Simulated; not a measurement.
# Magnetic state of NiPbO3 from several starts

Wanted: the moments of NiPbO3 and the energy of each order that was tried.

Program: an electronic-structure code. Level of theory: PBEsol with U = 6 eV on Ni d; plane-wave spin-polarised DFT, collinear, default PAW files, self-consistent single point. Results are calculated unless marked as measured.

Most raw output is cut from this account.

In doubt: warnings of the run leave room for a lower electronic state (step 2), so energies may not be the lowest and differences between runs may mislead.

## Step 1: Starting point

The structure is trigonal, space group R3c (No. 161). The conventional cell has a = 5.392 Å, b = 5.392 Å, c = 14.017 Å, α = 90.00°, β = 90.00°, γ = 120.00°. Ni has 6 O at 2.03 to 2.11 Å nearest. Nearest to Pb lie 6 O at 2.15 to 2.30 Å. Nearest to O lie 2 Ni at 2.03 to 2.11 Å and 2 Pb at 2.15 to 2.30 Å. Farther neighbours and most contacts between anions are not listed.

## Step 2: Run 1 (ferro ++)

The first start has every moment pointing the same way.

File input.yaml:

```yaml
crystal:
  lattice:
    - [2.6960094919, 1.5565418059, 4.6723632605]
    - [-2.6960094919, 1.5565418059, 4.6723632605]
    - [0.0, -3.1130836118, 4.6723632605]
  atoms:
    - { symbol: Ni, position: [0.00176521, 0.00176521, 0.00176521], spin: 2.0 }
    - { symbol: Ni, position: [0.50176521, 0.50176521, 0.50176521], spin: 2.0 }
    - { symbol: Pb, position: [0.78610771, 0.78610771, 0.78610771] }
    - { symbol: Pb, position: [0.28610771, 0.28610771, 0.28610771] }
    - { symbol: O, position: [0.8705098, 0.62492632, 0.21572921] }
    - { symbol: O, position: [0.62492632, 0.21572921, 0.8705098] }
    - { symbol: O, position: [0.21572921, 0.8705098, 0.62492632] }
    - { symbol: O, position: [0.3705098, 0.71572921, 0.12492632] }
    - { symbol: O, position: [0.71572921, 0.12492632, 0.3705098] }
    - { symbol: O, position: [0.12492632, 0.3705098, 0.71572921] }
magnetization:
  spin_polarized: true
kpoints:
  mp_grid: { grid: [6, 6, 6] }
hamiltonian:
  xc: pbesol
  hubbard:
    sites: [{ species: Ni, l: d, u_eff: 6.0 }]
    projectors: ortho-atomic
scf:
  occupations: { method: fermi_dirac, width: 0.05 }
checkpoint:
  write: ground.run
  compress: false
  write_wavefunctions: false
  write_every: 100000
output:
  write_density: true
  write_potential: true
  elf: true
  volumetric_format: npy
```

The run is started by

```
> dft run input.yaml --threads 4 --pin off --max-ram 15360MiB --backend cpu --events-out ev --progress --plain --runs-dir out
```

Elapsed: 46 s, on 4 threads of Arm Neoverse V2, shared host; peak memory 1.8 GiB.

Site moment by atom:

```tsv
atom	site moment (μB)
Ni1	1.68
Ni2	1.68
Pb3	0.00
Pb4	0.00
O5	0.08
O6	0.08
O7	0.08
O8	0.08
O9	0.08
O10	0.08
```

The run ends ferromagnetic, with moments up to 1.68 μB.

Spin density in the ac plane of the conventional cell at fractional y = 0.000, with atoms of Ni and Pb and O within 0.2 Å of it.

Ten even steps from '0' (0.0 e/Å³) to '9' (3.4 e/Å³), each cell a mean:
```
630000000000003
000000000000000
000000000000000
000000000000000
000000000000000
000000000000000
000000000000000
000000000000000
000000000000000
000000000000000
000000000000000
930000000000005
610000000000015
000000000000000
000000000000000
000000000000000
000000000000000
000000000000000
000000000000000
000000000000000
000000000000000
000000000000000
000000000000000
910000000000017
```
Columns run along a (5.4 Å), rows up along c (14.0 Å), edges of the conventional cell, whose origin can differ from the input's. Atoms in or near the plane, at fractional coordinates: Ni at (0.00, 0.00), Ni at (0.00, 0.50), Pb at (0.00, 0.21), Pb at (0.00, 0.71), O at (0.69, 0.10), O at (0.61, 0.76), O at (0.28, 0.60), O at (0.37, 0.26).

Valence density in the ac plane of the conventional cell at fractional y = 0.000, with atoms of Ni and Pb and O within 0.2 Å of it. It is the smooth field of the valence electrons, not physical close to the nuclei.

Ten steps, logarithmic in the rise over the least value, from '0' (0 e/Å³) to '9' (31 e/Å³), each cell a mean:
```
962233210000148
211356420000012
000234210000000
000000000000000
000000013431000
431000025653224
753100013432246
652100000100145
212343200000012
012565310000000
422343200000013
972110000000159
962000001333248
210000013564212
000000002343100
000000000000000
000124420000000
432246641000124
753234420000246
652100000001245
211000001243212
000000002466410
421000001344213
972100000011149
```
Columns run along a (5.4 Å), rows up along c (14.0 Å), edges of the conventional cell, whose origin can differ from the input's. Atoms in or near the plane, at fractional coordinates: Ni at (0.00, 0.00), Ni at (0.00, 0.50), Pb at (0.00, 0.21), Pb at (0.00, 0.71), O at (0.69, 0.10), O at (0.61, 0.76), O at (0.28, 0.60), O at (0.37, 0.26).

ELF in the ac plane of the conventional cell at fractional y = 0.000, with atoms of Ni and Pb and O within 0.2 Å of it. It is the smooth field of the valence electrons, not physical close to the nuclei.

Ten even steps from '_' (0.01) to '@' (0.80), each cell a mean:
```
++--::**%%@@%%++..______..--++
::..==@@@@%%@@##::________..::
__..==%%@@@@##==..____________
______::----::..::--::..______
::::..______..++%%@@@@##--..::
------..____--%%@@**%%%%==----
__..--::____..**@@@@%%++--::__
..::--::--::....--==--..::--..
::::==%%@@@@**::________..::::
..::%%@@##%%@@++..__________..
--..==%%@@%%**::________....::
**--..::----..__..::::....--++
**==::..______--##@@@@##--::==
::....________==@@@@%%@@##::::
______________::**%%@@@@**::__
________::::::....::--::..____
::::::++%%@@@@##::________..::
------**@@**##@@**..____::----
__..----##@@@@%%==____..--::__
..::--..::----::....--------..
::::..________..==%%@@@@**--::
..____________::##@@##%%@@==..
--....________..==%%@@@@**::::
**==::..::--::....::----..::++
```
Columns run along a (5.4 Å), rows up along c (14.0 Å), edges of the conventional cell, whose origin can differ from the input's. Atoms in or near the plane, at fractional coordinates: Ni at (0.00, 0.00), Ni at (0.00, 0.50), Pb at (0.00, 0.21), Pb at (0.00, 0.71), O at (0.69, 0.10), O at (0.61, 0.76), O at (0.28, 0.60), O at (0.37, 0.26).

## Step 3: Run 2 (antiferro +−)

Opposed moments come next; the k mesh has the same density, so that energies compare.

The shells start from the occupation matrices of the lowest run so far, in the hope that the orders share one orbital state.

File input.yaml:

```yaml
crystal:
  lattice:
    - [2.6960094919, 1.5565418059, 4.6723632605]
    - [-2.6960094919, 1.5565418059, 4.6723632605]
    - [0.0, -3.1130836118, 4.6723632605]
  atoms:
    - { symbol: Ni, position: [0.00176521, 0.00176521, 0.00176521], spin: 2.0 }
    - { symbol: Ni, position: [0.50176521, 0.50176521, 0.50176521], spin: -2.0 }
    - { symbol: Pb, position: [0.78610771, 0.78610771, 0.78610771] }
    - { symbol: Pb, position: [0.28610771, 0.28610771, 0.28610771] }
    - { symbol: O, position: [0.8705098, 0.62492632, 0.21572921] }
    - { symbol: O, position: [0.62492632, 0.21572921, 0.8705098] }
    - { symbol: O, position: [0.21572921, 0.8705098, 0.62492632] }
    - { symbol: O, position: [0.3705098, 0.71572921, 0.12492632] }
    - { symbol: O, position: [0.71572921, 0.12492632, 0.3705098] }
    - { symbol: O, position: [0.12492632, 0.3705098, 0.71572921] }
magnetization:
  spin_polarized: true
kpoints:
  mp_grid: { grid: [6, 6, 6] }
hamiltonian:
  xc: pbesol
  hubbard:
    occupation_matrices:
      a0_more:
        matrix:
          - [0.9959, 0.0, 0.0, 0.0, 0.0]
          - [0.0, 0.9949, 0.0, 0.0, -0.0016]
          - [0.0, 0.0, 0.9949, -0.0016, 0.0]
          - [0.0, 0.0, -0.0016, 0.9953, 0.0]
          - [0.0, -0.0016, 0.0, 0.0, 0.9953]
      a0_less:
        matrix:
          - [0.9917, 0.0, 0.0, 0.0, 0.0]
          - [0.0, 0.4518, 0.0, 0.3687, -0.1422]
          - [0.0, 0.0, 0.4518, -0.1422, -0.3687]
          - [0.0, 0.3687, -0.1422, 0.7028, 0.0]
          - [0.0, -0.1422, -0.3687, 0.0, 0.7028]
      a1_more:
        matrix:
          - [0.9959, 0.0, 0.0, 0.0, 0.0]
          - [0.0, 0.9949, 0.0, 0.0, -0.0016]
          - [0.0, 0.0, 0.9949, -0.0016, 0.0]
          - [0.0, 0.0, -0.0016, 0.9953, 0.0]
          - [0.0, -0.0016, 0.0, 0.0, 0.9953]
      a1_less:
        matrix:
          - [0.9917, 0.0, 0.0, 0.0, 0.0]
          - [0.0, 0.4518, 0.0, -0.3687, -0.1422]
          - [0.0, 0.0, 0.4518, -0.1422, 0.3687]
          - [0.0, -0.3687, -0.1422, 0.7028, 0.0]
          - [0.0, -0.1422, 0.3687, 0.0, 0.7028]
    sites:
      - { site: 0, l: d, u_eff: 6.0, starting_ns: [{ spin: up, occupation_matrix: a0_more }, { spin: down, occupation_matrix: a0_less }] }
      - { site: 1, l: d, u_eff: 6.0, starting_ns: [{ spin: up, occupation_matrix: a1_less }, { spin: down, occupation_matrix: a1_more }] }
    projectors: ortho-atomic
scf:
  occupations: { method: fermi_dirac, width: 0.05 }
  lower_state_search: "off"
checkpoint:
  write: ground.run
  compress: false
  write_wavefunctions: false
  write_every: 100000
```

Elapsed: 25 s, on 4 threads; peak memory 0.81 GiB; 99 s of CPU time.

Site moment by atom:

```tsv
atom	site moment (μB)
Ni1	1.64
Ni2	-1.64
Pb3	0.00
Pb4	0.00
O5	0.00
O6	0.00
O7	0.00
O8	0.00
O9	0.00
O10	0.00
```

The run ends antiferromagnetic, with moments up to 1.64 μB, 10.7 meV an atom below the first run in free energy.

## Step 4: Run 3 (ferro ++)

The density is converged from the given moments; the state reached depends on that start.

The same order again, its shells started from the orbital state of the lowest run.

File input.yaml:

```yaml
crystal:
  lattice:
    - [2.6960094919, 1.5565418059, 4.6723632605]
    - [-2.6960094919, 1.5565418059, 4.6723632605]
    - [0.0, -3.1130836118, 4.6723632605]
  atoms:
    - { symbol: Ni, position: [0.00176521, 0.00176521, 0.00176521], spin: 2.0 }
    - { symbol: Ni, position: [0.50176521, 0.50176521, 0.50176521], spin: 2.0 }
    - { symbol: Pb, position: [0.78610771, 0.78610771, 0.78610771] }
    - { symbol: Pb, position: [0.28610771, 0.28610771, 0.28610771] }
    - { symbol: O, position: [0.8705098, 0.62492632, 0.21572921] }
    - { symbol: O, position: [0.62492632, 0.21572921, 0.8705098] }
    - { symbol: O, position: [0.21572921, 0.8705098, 0.62492632] }
    - { symbol: O, position: [0.3705098, 0.71572921, 0.12492632] }
    - { symbol: O, position: [0.71572921, 0.12492632, 0.3705098] }
    - { symbol: O, position: [0.12492632, 0.3705098, 0.71572921] }
magnetization:
  spin_polarized: true
kpoints:
  mp_grid: { grid: [6, 6, 6] }
hamiltonian:
  xc: pbesol
  hubbard:
    occupation_matrices:
      a0_more:
        matrix:
          - [0.9951, 0.0, 0.0, 0.0, 0.0]
          - [0.0, 0.9938, 0.0, 0.0005, -0.0015]
          - [0.0, 0.0, 0.9938, -0.0015, -0.0005]
          - [0.0, 0.0005, -0.0015, 0.9947, 0.0]
          - [0.0, -0.0015, -0.0005, 0.0, 0.9947]
      a0_less:
        matrix:
          - [0.9923, 0.0, 0.0, 0.0, 0.0]
          - [0.0, 0.4598, 0.0, 0.3694, -0.1235]
          - [0.0, 0.0, 0.4598, -0.1235, -0.3694]
          - [0.0, 0.3694, -0.1235, 0.7068, 0.0]
          - [0.0, -0.1235, -0.3694, 0.0, 0.7068]
      a1_more:
        matrix:
          - [0.9951, 0.0, 0.0, 0.0, 0.0]
          - [0.0, 0.9938, 0.0, -0.0005, -0.0015]
          - [0.0, 0.0, 0.9938, -0.0015, 0.0005]
          - [0.0, -0.0005, -0.0015, 0.9947, 0.0]
          - [0.0, -0.0015, 0.0005, 0.0, 0.9947]
      a1_less:
        matrix:
          - [0.9923, 0.0, 0.0, 0.0, 0.0]
          - [0.0, 0.4598, 0.0, -0.3694, -0.1235]
          - [0.0, 0.0, 0.4598, -0.1235, 0.3694]
          - [0.0, -0.3694, -0.1235, 0.7068, 0.0]
          - [0.0, -0.1235, 0.3694, 0.0, 0.7068]
    sites:
      - { site: 0, l: d, u_eff: 6.0, starting_ns: [{ spin: up, occupation_matrix: a0_more }, { spin: down, occupation_matrix: a0_less }] }
      - { site: 1, l: d, u_eff: 6.0, starting_ns: [{ spin: up, occupation_matrix: a1_more }, { spin: down, occupation_matrix: a1_less }] }
    projectors: ortho-atomic
scf:
  occupations: { method: fermi_dirac, width: 0.05 }
  lower_state_search: "off"
checkpoint:
  write: ground.run
  compress: false
  write_wavefunctions: false
  write_every: 100000
```

Run time: 20 s. Hardware: 4 threads; peak memory 0.72 GiB.

Site moment by atom:

```tsv
atom	site moment (μB)
Ni1	1.68
Ni2	1.68
Pb3	0.00
Pb4	0.00
O5	0.08
O6	0.08
O7	0.08
O8	0.08
O9	0.08
O10	0.08
```

The run ends ferromagnetic, with moments up to 1.68 μB.

It ends on the same state as the earlier run of this order.

## Step 5: The states side by side

Lowest of the starts tried; no proof of the ground state. Ranking, by row:

```tsv
typed order	final state	order kept	energy over the lowest (meV an atom)	energy (meV a magnetic atom)	largest moment (μB)	net moment (μB a cell)	atoms
antiferro +-	antiferromagnetic	yes	0	0	1.645	0	10
ferro ++	ferromagnetic	yes	10.69	53.45	1.679	3.989	10
```

## Step 6: Results

```yaml
lowest_state_found: antiferromagnetic (typed antiferro +−)
largest_site_moment_in_that_state: 1.64 μB
net_moment_a_cell_in_that_state: 0 μB
next_state: ferromagnetic, 53.5 meV a magnetic atom higher
```

In words: Of the runs that finished, the antiferromagnetic state from the start «antiferro +−» lies lowest, with moments up to 1.64 μB, 53 meV a magnetic atom below the next, a ferromagnetic state. The moments on Ni change by no more than 3 % between the orders, so they keep their size.

**Limits.** Only free energies at a smearing of 0.05 eV are compared; with states at the Fermi level the differences shift at zero width. Only 2 distinct end states were reached, which is no proof of the ground state: further patterns and wavevectors are not in the ranking. The cell is a computed entry of a database, at its computed volume; whether it is the phase that this substance takes at low temperature was not checked, so the results belong to this structure alone. The program's own search for lower states was off in the run that this rests on.

[Logs and program files are shortened in this print: banners, set-up blocks, solver, clock and traceback lines can be left out without a mark of their own.]

[Logs are printed without paths, hosts, clocks, repeated set-up lines and the standing remarks that a program may print on its own settings, such as how far it seeks lower states.]

[Hosts, paths, dates, database ids (printed as entryN), source tags and the programs' standing remarks are cut or masked in the printed files.]

[Where a cell is said to come from a database of computed structures, the database is the Materials Project.]
